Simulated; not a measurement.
## NiGe (Pnma) as a reference phase

Wanted: NiGe (Pnma) at rest, in the settings of the defect cells.

Main program and level: unnamed code; plane-wave PAW DFT, PBEsol; relaxation of a reference phase for chemical potentials; PAW set soft_1.

## Step 1: The structure

The structure is orthorhombic, space group Pnma (No. 62). The conventional cell has a = 5.330 Å, b = 3.451 Å, c = 5.771 Å, α = 90.00°, β = 90.00°, γ = 90.00°. Nearest to Ni lie 6 Ge at 2.32 to 2.49 Å. Nearest to Ge lie 6 Ni at 2.32 to 2.49 Å. Farther neighbours are not listed.

## Step 2: Reference phase

Lattice and positions are set free, within the symmetry that the program keeps.

The input, pbesol/input.yaml:

```yaml
crystal:
  lattice:
    - [5.3296543, 0.0, 0.0]
    - [0.0, 3.4509185, 0.0]
    - [0.0, 0.0, 5.7707292]
  atoms:
    - { symbol: Ni, position: [0.50554278, 0.25, 0.69073393] }
    - { symbol: Ni, position: [0.49445722, 0.75, 0.30926607] }
    - { symbol: Ni, position: [0.00554278, 0.25, 0.80926607] }
    - { symbol: Ni, position: [0.99445722, 0.75, 0.19073393] }
    - { symbol: Ge, position: [0.6896565, 0.25, 0.08698258] }
    - { symbol: Ge, position: [0.3103435, 0.75, 0.91301742] }
    - { symbol: Ge, position: [0.1896565, 0.25, 0.41301742] }
    - { symbol: Ge, position: [0.8103435, 0.75, 0.58698258] }
basis:
  ecutwfc: 420
  xc_grid: 2
hamiltonian:
  xc: pbesol
  pseudopotentials: { kind: paw, paw: { folder: soft_1 }, xc_functional: pbe }
kpoints:
  mp_grid: { grid: [7, 11, 7] }
scf:
  occupations: { method: fermi_dirac, width: 0.05 }
  max_iter: 150
output:
  forces: true
  stress: true
relax:
  f_tol: 0.01
  max_steps: 60
  cell: {}
checkpoint:
  write: "../pbesol.run"
  compress: false
  write_wavefunctions: false
  write_every: 100000
```

On the command line:

```sh
dft run input.yaml --threads 4 --pin off --max-ram 6594MiB --backend cpu --events-out ev --progress --plain --runs-dir out
```

Numbers of over 12 decimals in the logs are rounded to 6 here.

Log:

```text
[... repeated set-up lines and file paths are left out, and long positions are rounded to six places ...]
Engine: dft, aarch64-unknown-linux-gnu
Pseudopotentials: kind: paw
Pseudopotential: Ni, paw, valence charge 18, recommended cutoff 420 eV (normal), soft_1/Ni.paw
Pseudopotential: Ge, paw, valence charge 14, recommended cutoff 420 eV (normal), soft_1/Ge.paw
Functional definition: PBEsol
  exchange = pbesol_x
  correlation = pbesol_c
Crystal: 8 atoms, lattice volume = 106.136 Å³
Basis set: ecut = 420 eV, 2073 PW (Γ), exchange–correlation on 72×48×80 points (8 copies of the dense FFT grid, shifted against one another)
Bands: 77, of which v1, the nominal top of the filled ones, is band 64 counted from 1 (63 counted from 0)
Symmetry: 8 space group operations
Space group: Pnma (ITA 62), of the structure as read, at distance tolerance 4.7e-5 Å
k-points: 96 of 539
Non-local potential: Ni, projectors of the file, l = 0: 3, l = 1: 2, l = 2: 3, l = 3: 1
Non-local potential: Ge, projectors of the file, l = 0: 2, l = 1: 2, l = 2: 3, l = 3: 1
PAW form: soft (Blöchl's): semilocal exchange-correlation on the pseudo side does not see the compensation charge
PAW frozen core: Ni, regenerated for the run's functional, and the local potential with it (the file was generated under x = pbe(κ = 0.804, μ = 0.219515), c = pbe(β = 0.066725))
PAW frozen core: Ge, regenerated for the run's functional, and the local potential with it (the file was generated under x = pbe(κ = 0.804, μ = 0.219515), c = pbe(β = 0.066725))
PAW one-centre angular grid: Ni, 590 points (default); XC on 64 Gauss nodes
PAW one-centre angular grid: Ge, 590 points (default); XC on 64 Gauss nodes
Initial density: superposition of atomic densities (chi_scale 0.1, normalization cell, long waves kept (reshape's long-wave potential 0.00 eV rms))
Initial wavefunctions: pseudopotential atomic-orbital guess
Functional: x = pbesol(κ = 0.804, μ = 0.123457), c = pbesol(β = 0.046)
SCF iter   1: F=—  HF=-40240.821223 eV  |F-HF|=—  |Δ(HF+E_count)|=         —  Δρ=1.54e-1  dr2=2.41e1  ethr=3.10e-3  ⟨swp⟩=5.4  Hψ=23326  notcnv=0  defer=106
preconditioner: auto → Kerker (q_TF=auto, 2.815 Å⁻¹)  [metal: Δε(μ)=0.009 eV  Ē_g=16.469 eV  σ=0.050 eV  W_gap=0.05  n_scr=38 (ndim 8)  ℏωp=35.3 eV  f_vac=0.000  D(μ)=1.65/eV (n_scr^D=8)]
SCF iter   2: F=—  HF=-40238.023615 eV  |F-HF|=—  |Δ(HF+E_count)|=    2.80e0  Δρ=4.63e-2  dr2=3.96e0  ethr=3.10e-3  ⟨swp⟩=3.0  Hψ=11932  notcnv=0  defer=447
SCF iter   3: F=—  HF=-40237.131168 eV  |F-HF|=—  |Δ(HF+E_count)|=   8.92e-1  Δρ=2.33e-2  dr2=1.08e0  ethr=3.09e-3  ⟨swp⟩=2.1  Hψ=9265  notcnv=0  defer=428
SCF iter   4: F=—  HF=-40236.924630 eV  |F-HF|=—  |Δ(HF+E_count)|=   2.07e-1  Δρ=1.02e-2  dr2=6.56e-2  ethr=8.47e-4  ⟨swp⟩=2.1  Hψ=10500  notcnv=0  defer=422
SCF iter   5: F=—  HF=-40236.917683 eV  |F-HF|=—  |Δ(HF+E_count)|=   6.95e-3  Δρ=4.37e-3  dr2=2.10e-2  ethr=5.12e-5  ⟨swp⟩=2.0  Hψ=9323  notcnv=0  defer=419
SCF iter   6: F=—  HF=-40236.915722 eV  |F-HF|=—  |Δ(HF+E_count)|=   1.96e-3  Δρ=9.10e-4  dr2=1.23e-3  ethr=1.64e-5  ⟨swp⟩=1.1  Hψ=7014  notcnv=0  defer=419
SCF iter   7: F=—  HF=-40236.915533 eV  |F-HF|=—  |Δ(HF+E_count)|=   1.89e-4  Δρ=2.34e-4  dr2=6.99e-5  ethr=9.64e-7  ⟨swp⟩=2.0  Hψ=11507  notcnv=0  defer=419
SCF iter   8: F=—  HF=-40236.915498 eV  |F-HF|=—  |Δ(HF+E_count)|=   3.45e-5  Δρ=1.27e-4  dr2=1.65e-5  ethr=5.46e-8  ⟨swp⟩=2.0  Hψ=11424  notcnv=0  defer=419
SCF iter   9: F=—  HF=-40236.915477 eV  |F-HF|=—  |Δ(HF+E_count)|=   2.15e-5  Δρ=2.17e-5  dr2=4.88e-7  ethr=1.29e-8  ⟨swp⟩=2.0  Hψ=9905  notcnv=0  defer=419
SCF iter  10: F=-40236.915476 eV  HF=-40236.915476 eV  |F-HF|=1.34e-8  |Δ(HF+E_count)|=   9.57e-8  Δρ=5.64e-6  dr2=2.89e-8  ethr=7.81e-11  ⟨swp⟩=4.0  Hψ=26261  notcnv=0
SCF 1 converged in 10 iterations: F = -40236.915476 eV  dr2 = 2.89e-8
  greatest PAW one-centre occupation: 1.001 electrons in one spin orbital (limit 2), on the Ni atom at site 3 (counted from 0), in its partial waves of l = 1
relax step   1: F+E_penalty+E_count = -40236.91547644 eV  Δ(F+E_penalty+E_count) = +0.000e0 eV  max|allowed force component| = 4.727e-2 eV/Å  Δτ_max = 0.0000 Å  P = -1.687 GPa  Ω = 106.136 Å³  (10 SCF iters, dr2 threshold 1.00e-7 eV, accepted)
[... the SCF cycles and remarks between the steps are left out from here to the last step ...]
relax step   2: F+E_penalty+E_count = -40236.92319921 eV  Δ(F+E_penalty+E_count) = -7.723e-3 eV  max|allowed force component| = 3.089e-2 eV/Å  Δτ_max = 0.0071 Å  P = -0.487 GPa  Ω = 105.240 Å³  energy of the carried Pulay correction = +4.188e-4 eV  (6 SCF iters, dr2 threshold 8.00e-7 eV, accepted)
relax step   3: F+E_penalty+E_count = -40236.92449455 eV  Δ(F+E_penalty+E_count) = -1.295e-3 eV  max|allowed force component| = 8.598e-3 eV/Å  Δτ_max = 0.0042 Å  P = +0.060 GPa  Ω = 104.838 Å³  energy of the carried Pulay correction = +6.076e-4 eV  (6 SCF iters, dr2 threshold 8.00e-7 eV, accepted)
relax step   4: F+E_penalty+E_count = -40236.92451843 eV  Δ(F+E_penalty+E_count) = -2.388e-5 eV  max|allowed force component| = 2.998e-3 eV/Å  Δτ_max = 0.0009 Å  P = +0.018 GPa  Ω = 104.859 Å³  energy of the carried Pulay correction = +5.982e-4 eV  (6 SCF iters, dr2 threshold 3.08e-8 eV, accepted)
Initial wavefunctions: pseudopotential atomic-orbital guess (no wavefunctions were taken with the density)
iter 1 solved again at ethr=8.95e-8 eV; its pass at ethr=3.10e-3 eV (dr2=1.15e-4 eV) is discarded
SCF iter   1: F=—  HF=-40236.923910 eV  |F-HF|=—  |Δ(HF+E_count)|=         —  Δρ=1.51e-5  dr2=4.48e-8  ethr=8.95e-8  ⟨swp⟩=3.0  Hψ=45485  notcnv=0
SCF iter   2: F=—  HF=-40236.923921 eV  |F-HF|=—  |Δ(HF+E_count)|=   1.13e-5  Δρ=1.64e-5  dr2=1.44e-7  ethr=3.50e-11  ⟨swp⟩=2.3  Hψ=13953  notcnv=0
SCF iter   3: F=—  HF=-40236.923921 eV  |F-HF|=—  |Δ(HF+E_count)|=   1.14e-8  Δρ=4.03e-6  dr2=9.78e-9  ethr=3.50e-11  ⟨swp⟩=2.9  Hψ=15043  notcnv=0
SCF iter   4: F=—  HF=-40236.923921 eV  |F-HF|=—  |Δ(HF+E_count)|=   4.54e-9  Δρ=1.87e-6  dr2=2.32e-9  ethr=7.64e-12  ⟨swp⟩=2.0  Hψ=12006  notcnv=0
SCF iter   5: F=—  HF=-40236.923921 eV  |F-HF|=—  |Δ(HF+E_count)|=  1.75e-10  Δρ=3.70e-7  dr2=1.62e-10  ethr=1.81e-12  ⟨swp⟩=2.4  Hψ=11964  notcnv=0
SCF iter   6: F=-40236.923921 eV  HF=-40236.923921 eV  |F-HF|=7.28e-11  |Δ(HF+E_count)|=  1.02e-10  Δρ=2.46e-7  dr2=6.74e-11  ethr=1.00e-12  ⟨swp⟩=4.1  Hψ=26343  notcnv=0
SCF 5 converged in 6 iterations: F = -40236.923921 eV  dr2 = 6.74e-11
relax step   5: F+E_penalty+E_count = -40236.92392142 eV  Δ(F+E_penalty+E_count) = +5.970e-4 eV  max|allowed force component| = 3.054e-3 eV/Å  Δτ_max = 0.0000 Å  P = +0.018 GPa  Ω = 104.859 Å³  stress off target by 2.70e-2 GPa  SCF on the basis re-selected at this cell (its energy is not comparable with the rows above)  (6 SCF iters)
basis re-selected at this cell: Δ(F+E_penalty+E_count) = +5.970e-4 eV, ΔP = -0.000 GPa vs the last step (what re-selecting the basis moved, of the pressure what is left beyond the Pulay correction that the steps carried, after the strain that the cell walked [...]
SCF converged after 6 iterations
Free energy (F): -40236.923921 eV
Harris-Foulkes:  -40236.923921 eV  (|F-HF|=7.28e-11)
Internal energy: -40236.906666 eV  (E = F + TS)
E sigma→0 (E₀):  -40236.915294 eV
Entropy (-TS):   -0.017256 eV (-2.157 meV/atom)
Fermi energy:    15.694135 eV
--- Per-component energies (eV) ---
  E_band       = -1548.918425
  E_kinetic    = 1748.548675
  E_local      = -19533.636095  (includes V_loc(G=0)·N_el)
  E_nonlocal   = 416.235756
  E_hartree    = 10117.343100
  E_xc         = -739.963392
  E_vxc        = -851.375627  (∫ρ·V_xc dr)
  E_paw        = -14382.964135  (= ΣΔE_a)
  E_vpaw       = -3563.380478  (= ΣTr[D̂ρ^β])
  E_aug_tail   = 0.003691  (compensation charges beyond the density's cutoff)
  E_ewald      = -17866.935174
  E_core_change = 4.460908  (= ΣΔE_core)
  E_smearing   = -0.017256  (= −TS)
  E_closure    = 0.000000  (closes the sum)
  Σ components = -40236.923921   (vs F -40236.923921, Δ=0.00e0)
--- Forces (eV/Å), atoms counted from 1 ---
  atom   1  Ni     0.00031833     0.00000000    -0.00032383
  atom   2  Ni    -0.00031833    -0.00000000     0.00032383
  atom   3  Ni     0.00031833    -0.00000000     0.00032383
  atom   4  Ni    -0.00031833     0.00000000    -0.00032383
  atom   5  Ge     0.00128933    -0.00000000     0.00305403
  atom   6  Ge    -0.00128933     0.00000000    -0.00305403
  atom   7  Ge     0.00128933    -0.00000000    -0.00305403
  atom   8  Ge    -0.00128933     0.00000000     0.00305403
  max |Σ_I F_I| component: 1.73e-18 eV/Å
--- Stress (GPa, compression-positive) ---
        0.020882      -0.000000      -0.000000
       -0.000000       0.006643      -0.000000
       -0.000000      -0.000000       0.026993
  P = ⅓ Tr σ = 0.0182 GPa (0.182 kbar)
--- Relaxed structure (4 steps of the walk, 4 accepted, 1 SCFs on fresh bases) ---
  F+E_penalty+E_count = -40236.92392142 eV   max|allowed force component| = 3.054e-3 eV/Å   (the final SCF, on the basis selected at the relaxed cell)
  cell:  # Å, volume = 104.8585 Å³
    - [5.315347, 0.0, 0.0]
    - [0.0, 3.440436, 0.0]
    - [0.0, 0.0, 5.734014]
  atoms:
    - { symbol: Ni, position: [0.506950, 0.25, 0.689125] }
    - { symbol: Ni, position: [0.493050, 0.750000, 0.310875] }
    - { symbol: Ni, position: [0.006950, 0.25, 0.810875] }
    - { symbol: Ni, position: [0.993050, 0.750000, 0.189125] }
    - { symbol: Ge, position: [0.688780, 0.25, 0.088447] }
    - { symbol: Ge, position: [0.311220, 0.750000, 0.911553] }
    - { symbol: Ge, position: [0.188780, 0.25, 0.411553] }
    - { symbol: Ge, position: [0.811220, 0.750000, 0.588447] }
```

Run time: 61 s. Hardware: 4 threads of Arm Neoverse V1, shared host; peak memory 0.91 GiB.

This run has no spin polarisation, although Ni can carry a moment.

The steps of the relaxation:

```
step  energy less that of the first step (eV)  largest force component (eV/Å)  pressure (GPa)  volume (Å³)
   1                                   0.0000                          0.0473           -1.69       106.14
   2                                  -0.0077                          0.0309           -0.49       105.24
   3                                  -0.0090                          0.0086            0.06       104.84
   4                                  -0.0090                          0.0030            0.02       104.86
  5*                                  -0.0084                          0.0031            0.02       104.86
```

Relaxation steps marked * repeat the geometry before them on a plane-wave basis chosen anew for their cell, so energy and pressure can jump there.

Forces are held to the 8 operations that the run works with; a distortion that breaks them can't arise in this run.

```
conventional cell, symmetrised  before  after  change
                         a (Å)   5.330  5.315  -0.3 %
                         b (Å)   3.451  3.440  -0.3 %
                         c (Å)   5.771  5.734  -0.6 %
              volume (Å³/atom)   13.27  13.11  -1.2 %
```

The atoms that moved most (Å, as changes of fractional coordinates times the final cell):

```
atom      dx     dy      dz  length
 Ni1   0.007  0.000  -0.009   0.012
 Ni2  -0.007  0.000   0.009   0.012
 Ni4  -0.007  0.000  -0.009   0.012
 Ni3   0.007  0.000   0.009   0.012
 Ge5  -0.005  0.000   0.008   0.010
 Ge8   0.005  0.000   0.008   0.010
 Ge7  -0.005  0.000  -0.008   0.010
 Ge6   0.005  0.000  -0.008   0.010
```

Final coordinates:

```xyz
8
Lattice="5.3153 0.0000 0.0000 0.0000 3.4404 0.0000 0.0000 0.0000 5.7340" Properties=species:S:1:pos:R:3 pbc="T T T"
Ni    2.6946    0.8601    3.9515
Ni    2.6207    2.5803    1.7826
Ni    0.0369    0.8601    4.6496
Ni    5.2784    2.5803    1.0844
Ge    3.6611    0.8601    0.5072
Ge    1.6542    2.5803    5.2269
Ge    1.0034    0.8601    2.3599
Ge    4.3119    2.5803    3.3742
```

This step gave:

```
energy per atom on the program's zero : -5029.6144 eV
```

The relaxation ends with a largest force component of 0.0031 eV/Å and a pressure of 0.02 GPa.

## Step 3: Results

```json
{
  "formation energy from Ni (fcc) and Ge (diamond)": "-0.374 eV/atom",
  "volume per atom, start and end": "13.27 and 13.11 Å³",
  "cell vectors at the end, lengths": "5.315, 3.440, 5.734 Å"
}
```

What this shows: The cell shrank by 1.2 % in volume. From the first step to the last the energy fell by 0.008 eV, across changes of basis, and the largest move was 0.012 Å (Ni1 and 3 other atoms alike). The energy per atom is on the program's own zero and has a meaning only in differences between runs alike.

[Logs are printed without paths, hosts, clocks, repeated set-up lines and the standing remarks that a program may print on its own settings, such as how far it seeks lower states.]

[Elemental Th, Pa, Ac and Ra were run at their measured lattice, without relaxation.]

[Hosts, paths, dates, database ids (printed as entryN), source tags and the programs' standing remarks are cut or masked in the printed files.]
